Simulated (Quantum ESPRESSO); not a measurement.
# Collinear magnetic orders of CrPdO2 with Quantum ESPRESSO, part 2 of 2

Wanted: the moments of CrPdO2 and the energy of each order that was tried.

Quantum ESPRESSO 7.5; PBEsol; plane waves with GBRV 1.5 PBEsol potentials, no spin-orbit coupling.

So far, absolute magnetization (μB): step 2 (start 1: ferro +) 2.95.

### Step 4. Start 3: antiferro q=(0,0,1/2) +−

This order needs a doubled cell of 8 atoms.

Contents of pw.in:

```
&CONTROL
  calculation = 'scf'
  prefix = 'pwscf'
  outdir = './tmp'
  pseudo_dir = './pseudo'
  disk_io = 'nowf'
/
&SYSTEM
  ibrav = 0
  nat = 8
  ntyp = 4
  ecutwfc = 40
  ecutrho = 280
  nbnd = 55
  occupations = 'smearing'
  smearing = 'fd'
  degauss = 0.00367493
  nspin = 2
  starting_magnetization(1) = 0.2143
  starting_magnetization(2) = -0.2143
  starting_magnetization(3) = 0
  starting_magnetization(4) = 0
/
&ELECTRONS
  conv_thr = 1.6d-08
  electron_maxstep = 150
  mixing_beta = 0.3
/
ATOMIC_SPECIES
Cr1    51.9961 cr_pbesol_v1.5.uspp.F.UPF
Cr2    51.9961 cr_pbesol_v1.5.uspp.F.UPF
Pd    106.4200 pd_pbesol_v1.4.uspp.F.UPF
O      15.9990 o_pbesol_v1.2.uspp.F.UPF
CELL_PARAMETERS angstrom
   1.4720562901    0.8498920953    6.0193976397
  -1.4720562901    0.8498920953    6.0193976397
   0.0000000000   -3.3995683814   12.0387952794
ATOMIC_POSITIONS crystal
Cr1     0.5000000000    0.5000000000    0.2500000000
Cr2     0.5000000000    0.5000000000    0.7500000000
Pd      0.0000000000    0.0000000000    0.0000000000
Pd      0.0000000000    0.0000000000    0.5000000000
O       0.8886740900    0.8886740900    0.4443370450
O       0.8886740900    0.8886740900    0.9443370450
O       0.1113259100    0.1113259100    0.0556629550
O       0.1113259100    0.1113259100    0.5556629550
K_POINTS automatic
8 8 4 0 0 0
```

Launch:

```sh
OMP_NUM_THREADS=1 mpirun -n 4 pw.x -nk 4 -in pw.in > pw.out
```

Output:

```text
     [... lines left out ...]
Program PWSCF v.7.5 starts
     [... lines left out ...]
     number of atoms/cell      =            8
     [... lines left out ...]
     number of electrons       =        84.00
     number of Kohn-Sham states=           55
     kinetic-energy cutoff     =      40.0000  Ry
     charge density cutoff     =     280.0000  Ry
     scf convergence threshold =      1.6E-08
     [... lines left out ...]
      4 Sym. Ops., with inversion, found ( 2 have fractional translation)
     [... lines left out ...]
     number of k points=    78  Fermi-Dirac smearing, width (Ry)=  0.0037
     [... lines left out ...]
     iteration # 26     ecut=    40.00 Ry     beta= 0.30
     [... lines left out ...]
     Magnetic moment per site  (integrated on atomic sphere of radius R)
     atom   1 (R=0.130)  charge= 10.8881  magn=  2.2180
     atom   2 (R=0.130)  charge= 10.8881  magn= -2.2180
     atom   3 (R=0.133)  charge= 11.9891  magn= -0.0000
     atom   4 (R=0.133)  charge= 11.9891  magn= -0.0000
     atom   5 (R=0.130)  charge=  5.4526  magn= -0.0083
     atom   6 (R=0.130)  charge=  5.4526  magn=  0.0083
     atom   7 (R=0.130)  charge=  5.4526  magn= -0.0083
     atom   8 (R=0.130)  charge=  5.4526  magn=  0.0083
     [... lines left out ...]
     the Fermi energy is    13.1251 ev
!    total energy              =    -877.19038717 Ry
     estimated scf accuracy    <          2.1E-09 Ry
     smearing contrib. (-TS)   =      -0.00216801 Ry
     [... lines left out ...]
     total magnetization       =    -0.00 Bohr mag/cell
     absolute magnetization    =     5.70 Bohr mag/cell
     convergence has been achieved in  26 iterations
```

The job ended after 9.8 min (4 MPI ranks of Arm Neoverse V2, shared host; peak memory 1.3 GiB; 39 min of CPU time).

Spin moment in the atom's sphere by atom:

| atom | spin moment in the atom's sphere (μB) |
| --- | --- |
| Cr1 | 2.22 |
| Cr2 | -2.22 |
| Pd3 | 0.00 |
| Pd4 | 0.00 |
| O5 | -0.01 |
| O6 | 0.01 |
| O7 | -0.01 |
| O8 | 0.01 |

This step gave:

```
smearing term TS       : 0.02950 eV
magnetization          : 0 μB
absolute magnetization : 5.703 μB
final state            : antiferromagnetic
```

### Step 5. Run 4, typed as no spin polarisation

Contents of pw.in:

```
&CONTROL
  calculation = 'scf'
  prefix = 'pwscf'
  outdir = './tmp'
  pseudo_dir = './pseudo'
  disk_io = 'nowf'
/
&SYSTEM
  ibrav = 0
  nat = 4
  ntyp = 3
  ecutwfc = 40
  ecutrho = 280
  nbnd = 30
  occupations = 'smearing'
  smearing = 'fd'
  degauss = 0.00367493
/
&ELECTRONS
  conv_thr = 8d-09
  electron_maxstep = 150
  mixing_beta = 0.3
/
ATOMIC_SPECIES
Cr     51.9961 cr_pbesol_v1.5.uspp.F.UPF
Pd    106.4200 pd_pbesol_v1.4.uspp.F.UPF
O      15.9990 o_pbesol_v1.2.uspp.F.UPF
CELL_PARAMETERS angstrom
   1.4720562901    0.8498920953    6.0193976397
  -1.4720562901    0.8498920953    6.0193976397
   0.0000000000   -1.6997841907    6.0193976397
ATOMIC_POSITIONS crystal
Cr      0.5000000000    0.5000000000    0.5000000000
Pd      0.0000000000    0.0000000000    0.0000000000
O       0.8886740900    0.8886740900    0.8886740900
O       0.1113259100    0.1113259100    0.1113259100
K_POINTS automatic
8 8 8 0 0 0
```

Output:

```text
     [... lines left out ...]
Program PWSCF v.7.5 starts
     [... lines left out ...]
     number of atoms/cell      =            4
     [... lines left out ...]
     number of electrons       =        42.00
     number of Kohn-Sham states=           30
     kinetic-energy cutoff     =      40.0000  Ry
     charge density cutoff     =     280.0000  Ry
     scf convergence threshold =      8.0E-09
     [... lines left out ...]
     12 Sym. Ops., with inversion, found
     [... lines left out ...]
     number of k points=    65  Fermi-Dirac smearing, width (Ry)=  0.0037
     [... lines left out ...]
     iteration # 31     ecut=    40.00 Ry     beta= 0.30
     [... lines left out ...]
     the Fermi energy is    13.4408 ev
!    total energy              =    -438.52287927 Ry
     estimated scf accuracy    <          7.0E-10 Ry
     smearing contrib. (-TS)   =      -0.00333865 Ry
     [... lines left out ...]
     convergence has been achieved in  31 iterations
```

It took 77 s on 4 MPI ranks; peak memory 0.43 GiB; 5.2 min of CPU time.

This step gave:

| Property | Result |
| --- | --- |
| smearing term TS | 0.04542 eV |
| final state | non-magnetic (no spin polarisation) |

### Step 6. The states side by side

An order is kept where moments of 0.15 μB or more survive with the typed signs; meshes match where a doubled cell samples the same k points as the first cell.

Orders:

| start | final state | typed order kept | energy over the lowest (meV a seeded atom) | largest site moment (μB) | net moment (μB a cell of the first run) | mesh matched | CPU time (s) |
| --- | --- | --- | --- | --- | --- | --- | --- |
| ferro + | ferromagnetic | yes | 45.67 | 2.3 | 2.848 | yes | 595.4 |
| antiferro q=(0,0,1/2) +- | antiferromagnetic | yes | 0 | 2.218 | 0 | yes | 2354 |
| no spin polarisation | non-magnetic | - | 983.9 | 0 | 0 | yes | 309 |

### Step 7. Results

```json
{"lowest state found": "antiferromagnetic (from antiferro q=(0,0,1/2) +-)", "largest site moment": "2.22 μB", "next state with moments": "ferromagnetic, 45.7 meV a seeded atom higher", "state without moments": "984 meV a seeded atom higher"}
```

In words: Forming the moments gains more than four times the spread of the orders, as local moments do. Only these 3 starts were compared; other wavevectors, canted and longer-period orders were not. 1 further start did not converge. A computed site moment is spin alone and hangs on the region that is counted: the program's spheres do not touch and miss the tail of the moment. Measured moments hold any orbital part as well, and belong to the order of the sample, which need not be the order of this run. No Hubbard term acts here. In such compounds local and semilocal functionals without one often delocalise the d electrons, and can shrink or lose moments and miss the size, sign and order of the couplings. The smearing term is large for its width, so states at the Fermi level are partly filled: at this level the cell is a metal or has a gap of a few widths at most.

Computed beside measured:

| quantity | measured | in the sphere |
| --- | --- | --- |
| moment (Cr) (μB) | 2.2 | 2.22 (+0.8 %) |

Measured values from arxiv:1403.2804 (2014).

**Verdict.** The moment is off by +0.8 %. No cell relaxation is part of this session.

[Logs and program files are shortened in this print: banners, set-up blocks, solver, clock and traceback lines can be left out without a mark of their own.]

[Logs are printed without paths, hosts, clocks, repeated set-up lines and the standing remarks that a program may print on its own settings, such as how far it seeks lower states.]

[Hosts, paths, dates, database ids (printed as entryN), source tags and the programs' standing remarks are cut or masked in the printed files.]

[Where a cell is said to come from a database of computed structures, the database is the Materials Project.]
